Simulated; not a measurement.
**Bands by layer and vacuum level of monolayer Ta3SBr7**

How far below the vacuum do the levels of monolayer Ta3SBr7 lie, and where along the normal do they sit?

Program: an electronic-structure code. Level of theory: DFT, PBEsol, plane-wave PAW, default files, scalar-relativistic, in the first sound run; inputs show where later runs differ. Results are calculated unless marked as measured.

Report form: the programs' logs are mostly left out.

### 1. The starting structure

Symmetry: Cm, No. 8, monoclinic system. The conventional cell has a = 12.344 Å, b = 7.125 Å, c = 8.972 Å, α = 90.00°, β = 132.89°, γ = 90.00°. Ta has 1 S at 2.40 Å and 5 Br at 2.55 to 2.83 Å and 2 Ta at 2.85 Å nearest. Nearest to Ta lie 1 S at 2.40 Å and 5 Br at 2.55 to 2.83 Å and 2 Ta at 2.85 Å. Nearest to Br lie 2 Ta at 2.55 Å. Nearest to Br lie 2 Ta at 2.70 Å. Br has 2 Ta at 2.55 Å nearest. Nearest to Br lie 2 Ta at 2.70 Å. Farther neighbours and most contacts between anions are not listed.

Coordinates:

```cif
data_structure
_symmetry_space_group_name_H-M 'P 1'
_symmetry_Int_Tables_number 1
_cell_length_a 7.1261
_cell_length_b 7.1261
_cell_length_c 8.9723
_cell_angle_alpha 126.120
_cell_angle_beta 126.120
_cell_angle_gamma 59.989
_cell_volume 289.05
loop_
_atom_site_label
_atom_site_type_symbol
_atom_site_fract_x
_atom_site_fract_y
_atom_site_fract_z
_atom_site_occupancy
Ta1 Ta 0.35355 0.75355 0.38714 1
Ta2 Ta 0.75355 0.35355 0.38714 1
Ta3 Ta 0.35314 0.35314 0.38643 1
Br4 Br 0.78270 0.27826 0.64580 1
Br5 Br 0.27826 0.78270 0.64580 1
Br6 Br 0.38295 0.87779 0.17032 1
Br7 Br 0.87779 0.38295 0.17032 1
Br8 Br 0.78332 0.78332 0.64714 1
Br9 Br 0.87816 0.87816 0.17089 1
Br10 Br 0.25816 0.25816 0.59841 1
S11 S 0.35603 0.35603 0.12200 1
```

### 2. The crystal that the slab is cut from

The crystal itself, as given and without relaxation, is the reference for what the surface changes.

input.yaml

```yaml
crystal:
  lattice:
    - [6.1717524174, -3.5624584695, 0.0]
    - [6.1717524174, 3.5624584695, 0.0]
    - [-6.1068907217, 0.0, 6.5732601094]
  atoms:
    - { symbol: Ta, position: [0.35354953, 0.75355008, 0.38714285] }
    - { symbol: Ta, position: [0.75355008, 0.35354953, 0.38714285] }
    - { symbol: Ta, position: [0.35313799, 0.35313799, 0.38643] }
    - { symbol: Br, position: [0.78269964, 0.27825907, 0.64580064] }
    - { symbol: Br, position: [0.27825907, 0.78269964, 0.64580064] }
    - { symbol: Br, position: [0.3829468, 0.87778922, 0.17031855] }
    - { symbol: Br, position: [0.87778922, 0.3829468, 0.17031855] }
    - { symbol: Br, position: [0.7833199, 0.7833199, 0.6471442] }
    - { symbol: Br, position: [0.87815997, 0.87815997, 0.17088842] }
    - { symbol: Br, position: [0.25815717, 0.25815717, 0.59841255] }
    - { symbol: S, position: [0.35603068, 0.35603068, 0.12200273] }
kpoints:
  mp_grid: { grid: [4, 4, 4] }
scf:
  occupations: { method: fermi_dirac, width: 0.02 }
  n_extra_bands: 4
hamiltonian:
  xc: pbesol
  pseudopotentials: { kind: paw }
output:
  forces: true
  stress: true
```

Command:

```console
$ dft run input.yaml --threads 4 --pin off --max-ram 8192MiB --backend cpu --events-out ev --progress --plain --runs-dir out
```

Wall time 7.2 s (4 threads of Arm Neoverse V2, shared host); peak memory 0.75 GiB; 27 s of CPU time.

This step gave:

| Quantity | Value |
| --- | --- |
| free energy | -49470.2310 eV |
| Fermi energy | 7.157 eV |
| gap by band count | 0.7977 eV |
| symmetry operations | 2 |
| pressure | -1.977 GPa |

Forces of up to 0.28 eV/Å remain, so this geometry is not at rest at this level. At -2.0 GPa the cell is away from the equilibrium volume of this level: left free, it would shrink.

### 3. Relaxing the atoms

System of this step: Ta3SBr7. The cell holds 11 atoms: 7 Br, 3 Ta and 1 S. Cell: a = 7.126 Å, b = 7.126 Å, c = 18.452 Å, α = 90.0°, β = 90.0°, γ = 60.0°. It derives from Ta3SBr7. How the cell was made: sheets cut from a layered crystal; 1 sheet. Regions: L1, 4 atoms (4 Br); L2, 3 atoms (3 Ta); L3, 4 atoms (1 S and 3 Br). Vacuum lies along c.

The cut or typed positions aren't at rest, and spectra shift with geometry, so the relaxation comes first. A dipole correction cancels the field between unlike faces. A dispersion term is on.

input.yaml

```yaml
crystal:
  lattice:
    - [7.126123648, 0.0, 0.0]
    - [3.564268431, 6.170707318, 0.0]
    - [0.0, 0.0, 18.4518914765]
  atoms:
    - { symbol: Br, position: [0.968403086, 0.968403086, 0.593537605] }
    - { symbol: Br, position: [0.968447546, 0.464006976, 0.593058978] }
    - { symbol: Br, position: [0.464006976, 0.968447546, 0.593058978] }
    - { symbol: Br, position: [0.46735011, 0.46735011, 0.576177552] }
    - { symbol: Ta, position: [0.667267156, 0.067267706, 0.500915312] }
    - { symbol: Ta, position: [0.067267706, 0.667267156, 0.500915312] }
    - { symbol: Ta, position: [0.667208295, 0.667208295, 0.500661368] }
    - { symbol: Br, position: [0.298868454, 0.298868454, 0.423877323] }
    - { symbol: Br, position: [0.803937225, 0.298779644, 0.423674313] }
    - { symbol: Br, position: [0.298779645, 0.803937224, 0.423674313] }
    - { symbol: S, position: [0.800925128, 0.800925128, 0.406462395] }
kpoints:
  mp_grid: { grid: [3, 3, 1] }
scf:
  occupations: { method: fermi_dirac, width: 0.02 }
  n_extra_bands: 10
hamiltonian:
  xc: pbesol
  pseudopotentials: { kind: paw }
  dispersion: d3bj
output:
  forces: true
  write_potential: true
  volumetric_format: []
efield:
  axis: 3
  dipole_correction: true
relax:
  f_tol: 0.03
  max_steps: 45
  cell: { fix: [c, alpha, beta] }
```

Elapsed: 32 s, on 4 threads; peak memory 1.2 GiB.

Step by step:

```
step  energy less that of the first step (eV)  largest force component (eV/Å)  pressure (GPa)  volume (Å³)
   1                                   0.0000                          0.3460           -1.01       811.39
   2                                   0.0073                          0.4899            0.75       759.00
   3                                  -0.1511                          0.0439           -0.18       785.63
   4                                  -0.1619                          0.0590           -0.01       776.88
   5                                  -0.1623                          0.0110           -0.01       775.85
  6*                                  -0.1604                          0.0110           -0.01       775.85
```

Relaxation steps marked * repeat the geometry before them on a plane-wave basis chosen anew for their cell, so energy and pressure can jump there. Relaxation step 2 was tried and not accepted.

The run keeps the 2 symmetry operations that it works with, so distortions that break them were not tested.

```
cell as run  before  after  change
      a (Å)   7.126  6.968  -2.2 %
      b (Å)   7.126  6.968  -2.2 %
      γ (°)   59.99  60.00  +0.0 %
```

The atoms that moved most (Å, along periodic axes as changes of fractional coordinates times the final cell, across vacuum about the mean position):

```
atom      dx      dy      dz  length
 Ta6   0.025  -0.015  -0.007   0.030
 Ta5  -0.001   0.029  -0.007   0.030
 Ta7  -0.026  -0.015  -0.002   0.030
 Br1   0.022   0.013  -0.007   0.027
Br10   0.000   0.019   0.012   0.023
 Br9   0.017  -0.009   0.012   0.023
 Br2   0.002  -0.021   0.001   0.021
 Br3  -0.017   0.013   0.001   0.021
```

The relaxed structure:

```cif
data_structure
_symmetry_space_group_name_H-M 'P 1'
_symmetry_Int_Tables_number 1
_cell_length_a 6.9679
_cell_length_b 6.9679
_cell_length_c 18.4519
_cell_angle_alpha 90.000
_cell_angle_beta 90.000
_cell_angle_gamma 60.000
_cell_volume 775.85
loop_
_atom_site_label
_atom_site_type_symbol
_atom_site_fract_x
_atom_site_fract_y
_atom_site_fract_z
_atom_site_occupancy
Br1 Br 0.97054 0.97054 0.59314 1
Br2 Br 0.97053 0.46051 0.59314 1
Br3 Br 0.46051 0.97053 0.59314 1
Br4 Br 0.46719 0.46719 0.57559 1
Ta5 Ta 0.66473 0.07212 0.50056 1
Ta6 Ta 0.07212 0.66473 0.50056 1
Ta7 Ta 0.66473 0.66473 0.50056 1
Br8 Br 0.29725 0.29725 0.42433 1
Br9 Br 0.80709 0.29725 0.42433 1
Br10 Br 0.29725 0.80709 0.42433 1
S11 S 0.80053 0.80053 0.40635 1
```

A gap read on the k-mesh alone can miss the band edges.

Numbers from this step:

| Property | Result |
| --- | --- |
| free energy | -49472.3707 eV |
| Fermi energy | -0.2051 eV |
| pressure | -0.008220 GPa |
| gap on the k-mesh | 0.9459 eV |
| ionisation potential, upper face | 4.638 eV |
| upper vacuum level less the lowest empty level (Kohn–Sham affinity) | 3.692 eV |
| ionisation potential, lower face | 5.554 eV |

The relaxation ends with a largest force component of 0.011 eV/Å.

### 4. Layer-resolved bands, DOS and potential

The main run: bands along the zone's path, the projected DOS and the planar potential.

input.yaml

```yaml
crystal:
  lattice:
    - [6.9679208163, -0.0006821, 0.0]
    - [3.4845495787, 6.0340562809, 0.0]
    - [0.0, 0.0, 18.4518914765]
  atoms:
    - { symbol: Br, position: [0.9705366404, 0.9705366404, 0.5931384074] }
    - { symbol: Br, position: [0.9705280704, 0.4605115201, 0.5931392951] }
    - { symbol: Br, position: [0.4605115201, 0.9705280704, 0.5931392951] }
    - { symbol: Br, position: [0.4671926158, 0.4671926158, 0.5755859138] }
    - { symbol: Ta, position: [0.664725601, 0.0721203722, 0.5005557964] }
    - { symbol: Ta, position: [0.0721203722, 0.664725601, 0.5005557964] }
    - { symbol: Ta, position: [0.6647278575, 0.6647278575, 0.5005560327] }
    - { symbol: Br, position: [0.2972494732, 0.2972494732, 0.4243298853] }
    - { symbol: Br, position: [0.8070879123, 0.2972493216, 0.4243314942] }
    - { symbol: Br, position: [0.2972493216, 0.8070879123, 0.4243314942] }
    - { symbol: S, position: [0.8005319415, 0.8005319415, 0.4063500384] }
kpoints:
  mp_grid: { grid: [6, 6, 1] }
scf:
  occupations: { method: fermi_dirac, width: 0.02 }
  n_extra_bands: 17
hamiltonian:
  xc: pbesol
  pseudopotentials: { kind: paw }
output:
  forces: true
  write_potential: true
  volumetric_format: []
  efg: { contact_densities: true }
  dos:
    projected: true
    de: 0.05
    e_range: [-30, 12]
    method: { smearing: { sigma: 0.12, scheme: gaussian } }
  eigenstates:
    kpoints:
      - [-0.33333333, 0.33333333, 0.0]
      - [-0.375, 0.3125, 0.0]
      - [-0.41666667, 0.29166667, 0.0]
      - [-0.45833333, 0.27083333, 0.0]
      - [0.5, 0.25, 0.0]
      - [0.45833333, 0.22916667, 0.0]
      # [... 30 more points ...]
      - [-0.375, 0.25, 0.0]
      - [-0.35416667, 0.29166667, 0.0]
    e_range: [-8.0, 6.0]
    unfold:
      supercell_matrix: [[1, 0, 0], [0, 1, 0], [0, 0, 1]]
      layers:
        axis: 3
        edges: [0.18957, 0.434743, 0.467228, 0.532262, 0.565074, 0.809919]
efield:
  axis: 3
  dipole_correction: true
```

The job ended after 70 s (4 threads; peak memory 2.3 GiB; 4.6 min of CPU time).

This step gave:

```yaml
free_energy: -49470.1414 eV
fermi_energy: -0.2087 eV
symmetry_operations: 6
gap_on_the_k_mesh: 0.8730 eV
zero_of_energy: valence-band maximum
share_of_occupied_states_in_no_projected_shell: 0.0078 of the occupied states in the window
ionisation_potential_upper_face: 4.622 eV
upper_vacuum_level_less_the_lowest_empty_level_kohn_sham_affinity: 3.749 eV
ionisation_potential_lower_face: 5.538 eV
```

A(k,E), total over k along the path and E. Zero: valence-band maximum.

Values in eV⁻¹, 12 rows by 16 columns, each cell a mean:
```
1.89 2.18 2.50 3.07 3.88 4.07 4.12 4.10 4.05 3.61 2.89 2.56 2.52 2.37 2.08 1.87
4.16 4.24 4.45 4.74 5.25 5.95 6.25 6.16 5.67 4.99 4.66 4.52 4.48 4.40 4.23 4.16
3.34 3.25 3.04 2.81 2.56 2.25 2.09 2.14 2.37 2.64 2.80 2.89 2.93 3.01 3.22 3.34
1.60 1.60 1.62 1.69 1.76 1.80 1.80 1.80 1.79 1.73 1.65 1.57 1.53 1.54 1.57 1.60
1.49 1.51 1.50 1.44 1.35 1.29 1.27 1.27 1.31 1.39 1.49 1.57 1.60 1.58 1.53 1.49
2.09 2.09 2.11 2.16 2.26 2.37 2.43 2.41 2.32 2.22 2.14 2.09 2.07 2.08 2.08 2.09
1.49 1.59 1.77 2.06 2.41 2.62 2.71 2.68 2.55 2.26 1.90 1.75 1.70 1.67 1.59 1.50
5.40 5.36 5.41 5.50 5.54 5.71 5.82 5.79 5.63 5.53 5.43 5.18 5.11 5.19 5.31 5.40
5.42 5.52 5.62 5.57 5.43 5.06 4.84 4.91 5.22 5.49 5.63 5.67 5.60 5.56 5.49 5.42
5.69 5.54 5.02 4.36 3.93 3.82 3.81 3.81 3.85 4.11 4.72 5.47 5.79 5.73 5.65 5.69
3.79 3.72 3.76 3.75 3.41 3.00 2.80 2.86 3.16 3.57 3.71 3.56 3.49 3.57 3.74 3.80
0.42 0.46 0.60 0.91 1.38 1.80 1.99 1.94 1.64 1.17 0.77 0.56 0.51 0.49 0.45 0.42
```
Columns: k along the path (Å⁻¹) from 0 to 1.42; rows upwards: E (eV) from -7.25 to 5.16.

A(k,E), top over k along the path and E. Zero: valence-band maximum.

Ten even steps from '_' (0.11 eV⁻¹) to '@' (2.36 eV⁻¹), each cell a mean:
```
....::----::::--====----------====----::----======--::::....
::::::::::::--====----======------------::..........::::::::
--------------====++****##****++++==------------------------
....::::::::----------------------------::::::::::::::::....
::::::::::::..............................::::::::::::::::::
______________________________________..................____
____________________________________________________________
____________________________________________________________
____________________________________________________________
____________________________________________________________
____________________________________________________________
__________________..............____________________________
......::::::::::::::::::::::::::::::::::::..................
********++++************************************************
++++++****##########%%%%%%%%%%############************++++++
**********############******##########******++++++++++******
######**********++==============++****######################
@@@@@@%%%%##**++++++++++++++++++++++++**##%%@@@@@@@@@@@@@@@@
@@@@@@%%####**++++++==========++++++****######%%%%%%@@@@@@@@
++++++********++====------------==++++******++++++++++++++++
______....::::====++**********++++==--::..........__________
____________________________________________________________
```
Columns: k along the path (Å⁻¹) from 0 to 1.42; rows upwards: E (eV) from -7.25 to 5.16.

A(k,E), middle over k along the path and E. Zero: valence-band maximum.

Ten even steps from '_' (0.05 eV⁻¹) to '@' (2.77 eV⁻¹), each cell a mean:
```
______........::------------------::::................______
--------==========++++++++++++++++========----------==------
####**##########%%%%@@@@@@@@@@%%%%####********************##
====++++++++******##############******************++++++====
++++++++++======----::::::::::------==============++++++++++
====================================++++++++++++++++++======
::::::::::..........::::::::::........................::::::
::::::::::::::::::::::::::::::::::::::::::::::::::::::::::::
..........................................::::::::::::::....
++++++================================================++++++
....::::::::::::::::::::::::::::::::::::::::::::::::::::....
__________________..............____________________________
............................................................
::::::::::::::::::::::::::::::::::::::::::::::::::::::::::::
::::::----------------------------------------------::::::::
::::::::::::--------------------------------------::::::::::
----::::::::::::::::..........::::::::::::::::::::::::------
------------::::::::::::::::::::::::::::--------------------
--------------::::::::::::::::::::::------------------------
........::::............................::..................
______________......................________________________
____________________________________________________________
```
Columns: k along the path (Å⁻¹) from 0 to 1.42; rows upwards: E (eV) from -7.25 to 5.16.

A(k,E), bottom over k along the path and E. Zero: valence-band maximum.

Values in eV⁻¹, 12 rows by 16 columns, each cell a mean:
```
0.34 0.38 0.45 0.62 0.81 0.89 0.94 0.92 0.87 0.74 0.55 0.43 0.41 0.39 0.36 0.34
0.80 0.80 0.80 0.81 0.83 0.87 0.88 0.88 0.86 0.81 0.81 0.81 0.81 0.81 0.80 0.80
0.32 0.31 0.30 0.29 0.28 0.28 0.28 0.28 0.28 0.28 0.28 0.28 0.28 0.29 0.31 0.32
0.16 0.17 0.18 0.19 0.20 0.20 0.20 0.20 0.20 0.20 0.19 0.18 0.17 0.17 0.16 0.16
0.21 0.21 0.22 0.21 0.21 0.20 0.20 0.20 0.21 0.21 0.22 0.22 0.22 0.22 0.21 0.21
0.40 0.40 0.40 0.41 0.43 0.46 0.48 0.48 0.45 0.42 0.40 0.39 0.38 0.39 0.40 0.40
0.56 0.60 0.68 0.81 0.97 1.04 1.06 1.05 1.02 0.91 0.74 0.68 0.67 0.65 0.60 0.56
1.92 1.88 1.87 1.83 1.76 1.77 1.79 1.78 1.76 1.79 1.83 1.75 1.72 1.77 1.85 1.92
1.74 1.72 1.65 1.53 1.40 1.27 1.20 1.22 1.32 1.45 1.61 1.79 1.86 1.83 1.77 1.75
1.12 1.12 1.05 0.97 0.91 0.90 0.90 0.90 0.91 0.94 1.02 1.09 1.10 1.10 1.11 1.12
0.52 0.53 0.58 0.63 0.63 0.60 0.59 0.59 0.61 0.63 0.60 0.54 0.51 0.52 0.53 0.53
0.07 0.08 0.10 0.14 0.21 0.27 0.30 0.29 0.25 0.18 0.12 0.09 0.08 0.08 0.08 0.07
```
Columns: k along the path (Å⁻¹) from 0 to 1.42; rows upwards: E (eV) from -7.25 to 5.16.

[end of part 1 of 3]

[Logs are printed without paths, hosts, clocks, repeated set-up lines and the standing remarks that a program may print on its own settings, such as how far it seeks lower states.]

[Hosts, paths, dates, database ids (printed as entryN), source tags and the programs' standing remarks are cut or masked in the printed files.]

[Maps of the electrostatic potential energy from the program leave out the sawtooth potential of an applied field or a dipole correction, so their vacuum need not be flat; work functions include it.]
